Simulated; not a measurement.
# PbS (Galena, Fm-3m): cost and accuracy of phonon frequencies

Which level is worth its cost for the vibrations of PbS (Galena, Fm-3m)?

Method: DFT LDA, scalar-relativistic, plane waves, PAW; PAW set soft_1, in the first sound run; inputs show where later runs differ.

The database entry behind the starting cell differs from later determinations by our own check (about 0.1 % short), so it need not match the best structure at ambient conditions.

## (1) The starting structure

Symmetry: Fm-3m, No. 225, cubic system. Conventional cell: a = 5.931 Å, b = 5.931 Å, c = 5.931 Å, α = 90.00°, β = 90.00°, γ = 90.00°. Nearest to Pb lie 6 S at 2.97 Å. Nearest to S lie 6 Pb at 2.97 Å. Farther neighbours and most contacts between anions are not listed.

As a file:

```cif
data_structure
_symmetry_space_group_name_H-M 'P 1'
_symmetry_Int_Tables_number 1
_cell_length_a 4.1942
_cell_length_b 4.1942
_cell_length_c 4.1942
_cell_angle_alpha 60.000
_cell_angle_beta 60.000
_cell_angle_gamma 60.000
_cell_volume 52.17
loop_
_atom_site_label
_atom_site_type_symbol
_atom_site_fract_x
_atom_site_fract_y
_atom_site_fract_z
_atom_site_occupancy
Pb1 Pb 0.00000 0.00000 0.00000 1
S2 S 0.50000 0.50000 0.50000 1
```

## (2) Bringing the structure to rest

The cell and atoms are relaxed, since residual forces and stress would shift the frequencies.

input.yaml

```yaml
crystal:
  lattice:
    - [0.0, 2.96575, 2.96575]
    - [2.96575, 0.0, 2.96575]
    - [2.96575, 2.96575, 0.0]
  atoms:
    - { symbol: Pb, position: [0.0, 0.0, 0.0] }
    - { symbol: S, position: [0.5, 0.5, 0.5] }
kpoints:
  mp_grid: { grid: [10, 10, 10] }
hamiltonian:
  xc: lda
  pseudopotentials: { kind: paw, paw: { folder: soft_1 }, xc_functional: pbe }
scf:
  occupations: { method: gaussian, width: 0.01 }
output:
  forces: true
  stress: true
  eigenvalues: true
  write_density: true
  write_potential: true
  elf: true
  volumetric_format: npy
relax:
  adjacent_minimum: "off"
  f_tol: 0.005
  max_steps: 80
  cell: { stress_tol: 0.05 }
```

Started as:

```console
> dft run input.yaml --threads 8 --pin off --max-ram 16384MiB --backend cpu --events-out ev --progress --plain --runs-dir out
```

Numbers of over 12 decimals in the logs are rounded to 6 here.

Log:

```text
Engine: dft, aarch64-unknown-linux-gnu
Pseudopotentials: kind: paw
Pseudopotential: Pb, paw, valence charge 14, recommended cutoff 420 eV (normal), soft_1/Pb.paw
Pseudopotential: S, paw, valence charge 6, recommended cutoff 420 eV (normal), soft_1/S.paw
Functional definition: SPW92
  exchange = slater_x
  correlation = pw_c
Crystal: 2 atoms, lattice volume = 52.172 Å³
Basis set: ecut = 420 eV, 965 PW (Γ)
Bands: 14, of which v1, the nominal top of the filled ones, is band 10 counted from 1 (9 counted from 0)
Symmetry: 48 space group operations
Space group: Fm-3m (ITA 225), of the structure as read, at distance tolerance 3.7e-5 Å
k-points: 47 of 1000
Non-local potential: Pb, projectors of the file, l = 0: 2, l = 1: 2, l = 2: 2, l = 3: 1
Non-local potential: S, projectors of the file, l = 0: 2, l = 1: 2, l = 2: 1
PAW form: soft (Blöchl's): semilocal exchange-correlation on the pseudo side does not see the compensation charge
PAW frozen core: Pb, regenerated for the run's functional, and the local potential with it (the file was generated under x = pbe(κ = 0.804, μ = 0.219515), c = pbe(β = 0.066725))
PAW frozen core: S, regenerated for the run's functional, and the local potential with it (the file was generated under x = pbe(κ = 0.804, μ = 0.219515), c = pbe(β = 0.066725))
PAW one-centre angular grid: Pb, 590 points (default); XC on 64 Gauss nodes
PAW one-centre angular grid: S, 110 points (default); XC on 64 Gauss nodes
Initial density: superposition of atomic densities (chi_scale 0.1, normalization cell, long waves kept (reshape's long-wave potential 0.00 eV rms))
Initial wavefunctions: pseudopotential atomic-orbital guess
Functional: x = slater, c = lda
SCF iter   1: F=—  HF=-12474.975688 eV  |F-HF|=—  |Δ(HF+E_count)|=         —  Δρ=2.79e-2  dr2=8.99e-1  ethr=3.10e-3  ⟨swp⟩=7.2  Hψ=4354  notcnv=0
preconditioner: auto → none  [insulator: Δε(μ)=0.628 eV  Ē_g=15.192 eV  σ=0.010 eV  W_gap=1.00  n_scr=14 (ndim 8)  ℏωp=23.0 eV  f_vac=0.000  D(μ)=0.00/eV (n_scr^D=0)  ε∞_Penn≈3.3]
SCF iter   2: F=—  HF=-12474.759483 eV  |F-HF|=—  |Δ(HF+E_count)|=   2.16e-1  Δρ=1.14e-2  dr2=1.31e-1  ethr=3.10e-3  ⟨swp⟩=2.2  Hψ=1223  notcnv=0
SCF iter   3: F=—  HF=-12474.724365 eV  |F-HF|=—  |Δ(HF+E_count)|=   3.51e-2  Δρ=1.67e-3  dr2=1.13e-3  ethr=6.54e-4  ⟨swp⟩=2.7  Hψ=999  notcnv=0
SCF iter   4: F=—  HF=-12474.724239 eV  |F-HF|=—  |Δ(HF+E_count)|=   1.26e-4  Δρ=4.26e-4  dr2=5.13e-5  ethr=5.63e-6  ⟨swp⟩=2.6  Hψ=1709  notcnv=0
SCF iter   5: F=—  HF=-12474.724226 eV  |F-HF|=—  |Δ(HF+E_count)|=   1.35e-5  Δρ=1.02e-4  dr2=1.68e-6  ethr=2.57e-7  ⟨swp⟩=2.1  Hψ=1058  notcnv=0
SCF iter   6: F=-12474.724226 eV  HF=-12474.724226 eV  |F-HF|=4.42e-8  |Δ(HF+E_count)|=   3.08e-7  Δρ=6.96e-6  dr2=4.34e-8  ethr=5.00e-10  ⟨swp⟩=12.0  Hψ=5534  notcnv=0
SCF 1 converged in 6 iterations: F = -12474.724226 eV  dr2 = 4.34e-8
  Residual-converged pass: ⟨swp⟩=1.0  Hψ=846  notcnv=0  max |occ|·‖R‖ = 7.1e-9 eV (tolerance 1.0e-8 eV)  dr2=4.34e-8  dr2_onsite=4.99e-9  max |Δocc| = 1.1e-69
  greatest PAW one-centre occupation: 0.982 electrons in one spin orbital (limit 2), on the Pb atom at site 0 (counted from 0), in its partial waves of l = 2
relax step   1: F+E_penalty+E_count = -12474.72422606 eV  Δ(F+E_penalty+E_count) = +0.000e0 eV  max|allowed force component| = 5.966e-30 eV/Å  Δτ_max = 0.0000 Å  P = -2.576 GPa  Ω = 52.172 Å³  (6 SCF iters, dr2 threshold 1.00e-7 eV, accepted)
Crystal: 2 atoms, lattice volume = 48.569 Å³
Basis set: ecut = 420 eV, 941 PW (Γ)
Initial density: handed on by an earlier stage of this run
Initial wavefunctions: those handed on with the density
iter 1 solved again at ethr=9.21e-6 eV; its pass at ethr=3.10e-3 eV (dr2=1.84e-3 eV) is discarded
SCF iter   1: F=—  HF=-12474.735927 eV  |F-HF|=—  |Δ(HF+E_count)|=         —  Δρ=1.68e-3  dr2=1.62e-3  ethr=9.21e-6  ⟨swp⟩=3.1  Hψ=5882  notcnv=0
preconditioner: auto → none  [insulator: Δε(μ)=0.029 eV  Ē_g=15.556 eV  σ=0.010 eV  W_gap=0.96  n_scr=14 (ndim 8)  ℏωp=23.8 eV  f_vac=0.000  D(μ)=0.10/eV (n_scr^D=0)  ε∞_Penn≈3.3]
SCF iter   2: F=—  HF=-12474.735618 eV  |F-HF|=—  |Δ(HF+E_count)|=   3.09e-4  Δρ=7.56e-4  dr2=2.88e-4  ethr=8.09e-6  ⟨swp⟩=1.3  Hψ=687  notcnv=0
SCF iter   3: F=—  HF=-12474.735587 eV  |F-HF|=—  |Δ(HF+E_count)|=   3.07e-5  Δρ=1.20e-4  dr2=4.38e-6  ethr=1.44e-6  ⟨swp⟩=2.4  Hψ=868  notcnv=0
SCF iter   4: F=—  HF=-12474.735592 eV  |F-HF|=—  |Δ(HF+E_count)|=   4.67e-6  Δρ=2.47e-5  dr2=1.74e-7  ethr=2.19e-8  ⟨swp⟩=2.0  Hψ=1113  notcnv=0
iter 5 did not close the SCF: its close was put off for the readings that it lacked (scf_convergence_deferred on its scf_iter line)
SCF iter   5: F=-12474.735592 eV  HF=-12474.735592 eV  |F-HF|=8.79e-10  |Δ(HF+E_count)|=   4.32e-8  Δρ=6.44e-6  dr2=7.57e-9  ethr=8.69e-10  ⟨swp⟩=2.0  Hψ=1118  notcnv=0
SCF iter   6: F=-12474.735592 eV  HF=-12474.735592 eV  |F-HF|=1.18e-10  |Δ(HF+E_count)|=  2.91e-11  Δρ=8.49e-7  dr2=2.11e-10  ethr=3.79e-11  ⟨swp⟩=6.4  Hψ=3658  notcnv=0
SCF 2 converged in 6 iterations: F = -12474.735592 eV  dr2 = 2.11e-10
relax step   2: F+E_penalty+E_count = -12474.73559156 eV  Δ(F+E_penalty+E_count) = -1.137e-2 eV  max|allowed force component| = 2.399e-30 eV/Å  Δτ_max = 0.0000 Å  P = +1.836 GPa  Ω = 48.569 Å³  energy of the carried Pulay correction = +7.280e-4 eV  (6 SCF iters, dr2 threshold 2.00e-7 eV, accepted)
Crystal: 2 atoms, lattice volume = 50.006 Å³
iter 1 solved again at ethr=1.64e-6 eV; its pass at ethr=3.10e-3 eV (dr2=3.27e-4 eV) is discarded
SCF iter   1: F=—  HF=-12474.743199 eV  |F-HF|=—  |Δ(HF+E_count)|=         —  Δρ=6.57e-4  dr2=2.36e-4  ethr=1.64e-6  ⟨swp⟩=3.1  Hψ=5608  notcnv=0
preconditioner: auto → none  [insulator: Δε(μ)=0.073 eV  Ē_g=15.441 eV  σ=0.010 eV  W_gap=1.00  n_scr=14 (ndim 8)  ℏωp=23.5 eV  f_vac=0.000  D(μ)=0.00/eV (n_scr^D=0)  ε∞_Penn≈3.3]
SCF iter   2: F=—  HF=-12474.743172 eV  |F-HF|=—  |Δ(HF+E_count)|=   2.73e-5  Δρ=3.12e-4  dr2=4.83e-5  ethr=1.18e-6  ⟨swp⟩=1.0  Hψ=658  notcnv=0
SCF iter   3: F=—  HF=-12474.743166 eV  |F-HF|=—  |Δ(HF+E_count)|=   5.79e-6  Δρ=4.21e-5  dr2=3.82e-7  ethr=2.41e-7  ⟨swp⟩=2.6  Hψ=845  notcnv=0
iter 4 did not close the SCF: its close was put off for the readings that it lacked (scf_convergence_deferred on its scf_iter line)
SCF iter   4: F=-12474.743166 eV  HF=-12474.743166 eV  |F-HF|=2.47e-8  |Δ(HF+E_count)|=   1.27e-7  Δρ=6.61e-6  dr2=2.12e-8  ethr=1.91e-9  ⟨swp⟩=2.2  Hψ=1105  notcnv=0
iter 5 did not close the SCF: its close was put off for the readings that it lacked (scf_convergence_deferred on its scf_iter line)
SCF iter   5: F=-12474.743166 eV  HF=-12474.743166 eV  |F-HF|=7.99e-10  |Δ(HF+E_count)|=   1.16e-8  Δρ=2.24e-6  dr2=1.36e-9  ethr=1.06e-10  ⟨swp⟩=2.0  Hψ=1128  notcnv=0
SCF iter   6: F=-12474.743166 eV  HF=-12474.743166 eV  |F-HF|=2.00e-11  |Δ(HF+E_count)|=  3.75e-10  Δρ=3.44e-7  dr2=3.53e-11  ethr=6.79e-12  ⟨swp⟩=5.7  Hψ=3546  notcnv=0
SCF 3 converged in 6 iterations: F = -12474.743166 eV  dr2 = 3.53e-11
relax step   3: F+E_penalty+E_count = -12474.74316587 eV  Δ(F+E_penalty+E_count) = -7.574e-3 eV  max|allowed force component| = 3.344e-30 eV/Å  Δτ_max = 0.0000 Å  P = -0.065 GPa  Ω = 50.006 Å³  energy of the carried Pulay correction = +4.315e-4 eV  (6 SCF iters, dr2 threshold 2.00e-7 eV, accepted)
[...]
relax step   4: F+E_penalty+E_count = -12474.74318646 eV  Δ(F+E_penalty+E_count) = -2.060e-5 eV  max|allowed force component| = 1.446e-30 eV/Å  Δτ_max = 0.0000 Å  P = +0.001 GPa  Ω = 49.955 Å³  energy of the carried Pulay correction = +4.418e-4 eV  (6 SCF iters, accepted)
Initial wavefunctions: pseudopotential atomic-orbital guess (no wavefunctions were taken with the density)
iter 1 solved again at ethr=2.96e-7 eV; its pass at ethr=3.10e-3 eV (dr2=5.91e-5 eV) is discarded
SCF iter   1: F=—  HF=-12474.742772 eV  |F-HF|=—  |Δ(HF+E_count)|=         —  Δρ=6.69e-5  dr2=3.44e-7  ethr=2.96e-7  ⟨swp⟩=4.3  Hψ=6601  notcnv=0
preconditioner: auto → none  [insulator: Δε(μ)=0.072 eV  Ē_g=15.448 eV  σ=0.010 eV  W_gap=1.00  n_scr=14 (ndim 8)  ℏωp=23.5 eV  f_vac=0.000  D(μ)=0.00/eV (n_scr^D=0)  ε∞_Penn≈3.3]
SCF iter   2: F=—  HF=-12474.742767 eV  |F-HF|=—  |Δ(HF+E_count)|=   4.92e-6  Δρ=3.15e-5  dr2=6.44e-8  ethr=1.72e-9  ⟨swp⟩=2.2  Hψ=1092  notcnv=0
SCF iter   3: F=—  HF=-12474.742767 eV  |F-HF|=—  |Δ(HF+E_count)|=   3.48e-8  Δρ=5.78e-6  dr2=2.29e-9  ethr=3.22e-10  ⟨swp⟩=1.1  Hψ=674  notcnv=0
SCF iter   4: F=—  HF=-12474.742767 eV  |F-HF|=—  |Δ(HF+E_count)|=   1.25e-9  Δρ=3.47e-7  dr2=2.92e-11  ethr=1.14e-11  ⟨swp⟩=2.2  Hψ=1119  notcnv=0
iter 5 did not close the SCF: its close was put off for the readings that it lacked (scf_convergence_deferred on its scf_iter line)
SCF iter   5: F=-12474.742767 eV  HF=-12474.742767 eV  |F-HF|=5.46e-12  |Δ(HF+E_count)|=  7.28e-12  Δρ=4.32e-8  dr2=9.93e-13  ethr=1.00e-12  ⟨swp⟩=1.2  Hψ=669  notcnv=0
SCF iter   6: F=-12474.742767 eV  HF=-12474.742767 eV  |F-HF|=9.09e-12  |Δ(HF+E_count)|=  1.82e-12  Δρ=1.44e-8  dr2=1.32e-13  ethr=1.00e-12  ⟨swp⟩=4.9  Hψ=2781  notcnv=0
SCF 5 converged in 6 iterations: F = -12474.742767 eV  dr2 = 1.32e-13
relax step   5: F+E_penalty+E_count = -12474.74276666 eV  Δ(F+E_penalty+E_count) = +4.198e-4 eV  max|allowed force component| = 3.451e-30 eV/Å  Δτ_max = 0.0000 Å  P = -0.003 GPa  Ω = 49.955 Å³  stress off target by 3.25e-3 GPa  SCF on the basis re-selected at this cell (its energy is not comparable with the rows above)  (6 SCF iters)
basis re-selected at this cell: Δ(F+E_penalty+E_count) = +4.198e-4 eV, ΔP = -0.004 GPa vs the last step (what re-selecting the basis moved, of the pressure what is left beyond the Pulay correction that the steps carried, after the strain that the cell walked since its last selection, with what the two solves' SCF thresholds leave and, on support functions, any second-order correction that the steps lacked; it is no m [...]
SCF converged after 6 iterations
Free energy (F): -12474.742767 eV
Harris-Foulkes:  -12474.742767 eV  (|F-HF|=9.09e-12)
Internal energy: -12474.742767 eV  (E = F + TS)
E sigma→0 (E₀):  -12474.742767 eV
Fermi energy:    9.020119 eV
--- Per-component energies (eV) ---
  E_band       = -47.221066
  E_kinetic    = 398.735567
  E_local      = -1161.229251  (includes V_loc(G=0)·N_el)
  E_nonlocal   = 344.925864
  E_hartree    = 435.649782
  E_xc         = -293.763585
  E_vxc        = -223.145771  (∫ρ·V_xc dr)
  E_paw        = -10663.723827  (= ΣΔE_a)
  E_vpaw       = -277.807040  (= ΣTr[D̂ρ^β])
  E_aug_tail   = -0.000007  (compensation charges beyond the density's cutoff)
  E_ewald      = -1535.412882
  E_core_change = 0.075574  (= ΣΔE_core)
  E_smearing   = -0.000000  (= −TS)
  E_closure    = 0.000000  (closes the sum)
  Σ components = -12474.742767   (vs F -12474.742767, Δ=0.00e0)
--- Forces (eV/Å), atoms counted from 1 ---
  atom   1  Pb    -0.00000000     0.00000000    -0.00000000
  atom   2  S      0.00000000    -0.00000000    -0.00000000
  max |Σ_I F_I| component: 5.19e-30 eV/Å
--- Stress (GPa, compression-positive) ---
       -0.003246      -0.000000      -0.000000
       -0.000000      -0.003246      -0.000000
       -0.000000      -0.000000      -0.003246
  P = ⅓ Tr σ = -0.0032 GPa (-0.032 kbar)
--- Band table (eV; the first three rows and the last of 47) ---
  k-point 0: bands = [... 6 lower, 2.8976, 6.5877, 6.5877, 6.5877, 14.1542, 14.1542, 14.1542, 15.4778]
  k-point 1: bands = [... 6 lower, 2.5500, 6.6178, 6.6178, 6.8512, 13.1976, 13.5552, 13.5552, 15.4597]
  k-point 2: bands = [... 6 lower, 1.7491, 6.7057, 6.7057, 7.4063, 11.7931, 12.5181, 12.5181, 15.4660]
  k-point 46: bands = [... 6 lower, 0.7649, 3.8822, 4.4495, 7.4867, 11.4212, 13.2152, 13.8316, 16.2788]
--- Relaxed structure (4 steps of the walk, 4 accepted, 1 SCFs on fresh bases) ---
  F+E_penalty+E_count = -12474.74276666 eV   max|allowed force component| = 3.451e-30 eV/Å   (the final SCF, on the basis selected at the relaxed cell)
  cell:  # Å, volume = 49.9553 Å³
    - [0, 2.923146, 2.923146]
    - [2.923146, 0, 2.923146]
    - [2.923146, 2.923146, 0]
  atoms:
    - { symbol: Pb, position: [0, 0, 0] }
    - { symbol: S, position: [0.5, 0.5, 0.5] }
```

The job ended after 1.8 s (8 threads of Arm Neoverse V2, shared host; peak memory 0.36 GiB; 10 s of CPU time).

Step by step:

```csv
step,energy less that of the first step (eV),largest force component (eV/Å),pressure (GPa),volume (Å³)
1,0.0000,0.0000,-2.58,52.17
2,-0.0114,0.0000,1.84,48.57
3,-0.0189,0.0000,-0.07,50.01
4,-0.0190,0.0000,0.00,49.96
5*,-0.0185,0.0000,0.00,49.96
```

Relaxation steps marked * repeat the geometry before them on a plane-wave basis chosen anew for their cell, so energy and pressure can jump there.

The run keeps the 48 symmetry operations that it works with, so distortions that break them were not tested.

```csv
"conventional cell, symmetrised",before,after,change
a (Å),5.931,5.846,-1.4 %
b (Å),5.931,5.846,-1.4 %
c (Å),5.931,5.846,-1.4 %
volume (Å³/atom),26.09,24.98,-4.2 %
```

Final coordinates:

```xyz
2
Lattice="0.0000 2.9231 2.9231 2.9231 0.0000 2.9231 2.9231 2.9231 0.0000" Properties=species:S:1:pos:R:3 pbc="T T T"
Pb    0.0000    0.0000    0.0000
S     2.9231    2.9231    2.9231
```

This step gave:

```
pressure           : -0.003246 GPa
volume per atom    : 24.98 Å³
gap on the k-mesh  : 0.07230 eV
direct gap on mesh : 0.07230 eV
```

ELF in the ac plane of the conventional cell at fractional y = 0.000, with atoms of Pb and S within 0.2 Å of it. It is the smooth field of the valence electrons, not physical close to the nuclei.

Ten even steps from '0' (0.03) to '9' (0.82), each cell a mean:
```
0243499427962440
3442379989952344
4431157998631234
3210013443210122
6641012332201356
9984134444322699
6996244213423897
0696343001434982
2796244002434994
8995234434423799
9863123444311579
4321012232100134
3220135666410123
4432269999841344
1342389769962442
0143498206963430
```
Columns run along a (5.8 Å), rows up along c (5.8 Å), edges of the conventional cell, whose origin can differ from the input's. Atoms in or near the plane, at fractional coordinates: Pb at (0.00, 0.00), Pb at (0.50, 0.50), S at (0.50, 0.00), S at (0.00, 0.50).

Electrostatic potential energy in the ac plane of the conventional cell at fractional y = 0.000, with atoms of Pb and S within 0.2 Å of it. With pseudopotentials it is smooth inside the atoms' cores, unlike the true potential.

Ten even steps from '_' (-33 eV) to '@' (12 eV), each cell a mean:
```
____::%%@@%%::______**@@%%++____
__..++%%@@@@**::::==%%@@@@##--__
++**%%@@@@@@@@%%%%%%@@@@@@@@##++
%%@@@@@@@@@@@@@@@@@@@@@@@@@@@@%%
@@@@@@@@@@@@%%%%##%%@@@@@@@@@@@@
++##@@@@@@%%++::::==##@@@@@@%%**
__::##@@@@**..______==%%@@%%==__
..__++@@%%++____..__::##@@%%::__
____**@@%%++________::%%@@%%::__
::==%%@@@@##--____..++%%@@@@**::
%%%%@@@@@@@@##++++**%%@@@@@@@@%%
@@@@@@@@@@@@@@%%%%@@@@@@@@@@@@@@
##%%@@@@@@@@@@@@@@@@@@@@@@@@%%%%
::==##@@@@@@%%**++##@@@@@@%%++::
____==%%@@%%==____::##@@@@**..__
..__::##@@%%::__..__++@@%%++____
```
Columns run along a (5.8 Å; values clipped at the 3rd and 97th percentile), rows up along c (5.8 Å), edges of the conventional cell, whose origin can differ from the input's. Atoms in or near the plane, at fractional coordinates: Pb at (0.00, 0.00), Pb at (0.50, 0.50), S at (0.50, 0.00), S at (0.00, 0.50).

Valence density in the ac plane of the conventional cell at fractional y = 0.000, with atoms of Pb and S within 0.2 Å of it. It is the smooth field of the valence electrons, not physical close to the nuclei.

Ten even steps from '0' (0.1 e/Å³) to '9' (7.3 e/Å³), each cell a mean:
```
8510001101000037
4200000111000013
1000000000000000
0000000000000000
0000000000000000
1000000121000000
1100002563100011
0110014896200010
0100003785100011
1100001342000001
0000000010000000
0000000000000000
0000000000000000
2100000010000001
6310001111000025
9620001001100148
```
Columns run along a (5.8 Å), rows up along c (5.8 Å), edges of the conventional cell, whose origin can differ from the input's. Atoms in or near the plane, at fractional coordinates: Pb at (0.00, 0.00), Pb at (0.50, 0.50), S at (0.50, 0.00), S at (0.00, 0.50).

In this step the volume went from 26.09 to 24.98 Å³/atom.

## (3) Relaxing to small forces for the phonons

Phonons need a cell at rest on their own settings, so the relaxation is repeated with tight tolerances on forces and stress, using the mesh and the filling of the phonon run that follows.

input.yaml, the sections that differ from step 2:

```yaml
crystal:
  lattice:
    - [0.0, 2.9231464738, 2.9231464738]
    - [2.9231464738, 0.0, 2.9231464738]
    - [2.9231464738, 2.9231464738, 0.0]
  atoms:
    - { symbol: Pb, position: [0.0, 0.0, 0.0] }
    - { symbol: S, position: [0.5, 0.5, 0.5] }
kpoints:
  mp_grid: { grid: [12, 12, 12] }
output:
  forces: true
  stress: true
  eigenvalues: true
relax:
  adjacent_minimum: "off"
  f_tol: 0.001
  max_steps: 60
  cell: { stress_tol: 0.01 }
# hamiltonian, scf: as in step 2
```

Log:

```text
[...]
Crystal: 2 atoms, lattice volume = 49.955 Å³
Basis set: ecut = 420 eV, 941 PW (Γ)
Bands: 14, of which v1, the nominal top of the filled ones, is band 10 counted from 1 (9 counted from 0)
Symmetry: 48 space group operations
[...]
k-points: 72 of 1728
[...]
k-point 71: bands = [... 6 lower, 0.7003, 4.1554, 4.1554, 7.8581, 10.9790, 13.5209, 13.5209, 17.0726]
--- Relaxed structure (1 steps of the walk, 1 accepted, 1 SCFs on fresh bases) ---
[...]
cell:  # Å, volume = 49.9553 Å³
    - [0.0, 2.9231464738, 2.9231464738]
    - [2.9231464738, 0.0, 2.9231464738]
    - [2.9231464738, 2.9231464738, 0.0]
  atoms:
    - { symbol: Pb, position: [0.0, 0.0, 0.0] }
    - { symbol: S, position: [0.5, 0.5, 0.5] }
[key lines of the parts left out:]
SCF converged after 9 iterations
Free energy (F): -12474.742618 eV
Fermi energy:    9.020207 eV
P = ⅓ Tr σ = -0.0018 GPa (-0.018 kbar)
```

Elapsed: 1.1 s, on 8 threads; peak memory 0.37 GiB; 6 s of CPU time.

Little changed from the start: no atom moved by 0.005 Å and no cell edge by 0.1 %.

This step gave:

```yaml
pressure: -0.001836 GPa
gap_on_the_k_mesh: 0.07218 eV
direct_gap_on_mesh: 0.07218 eV
```

The forces vanish by symmetry and the pressure is -0.002 GPa, within the tolerances set. The cell now holds 24.98 Å³/atom.

(Continued in part 2 of 3.)

[Logs are printed without paths, hosts, clocks, repeated set-up lines and the standing remarks that a program may print on its own settings, such as how far it seeks lower states.]

[Hosts, paths, dates, database ids (printed as entryN), source tags and the programs' standing remarks are cut or masked in the printed files.]
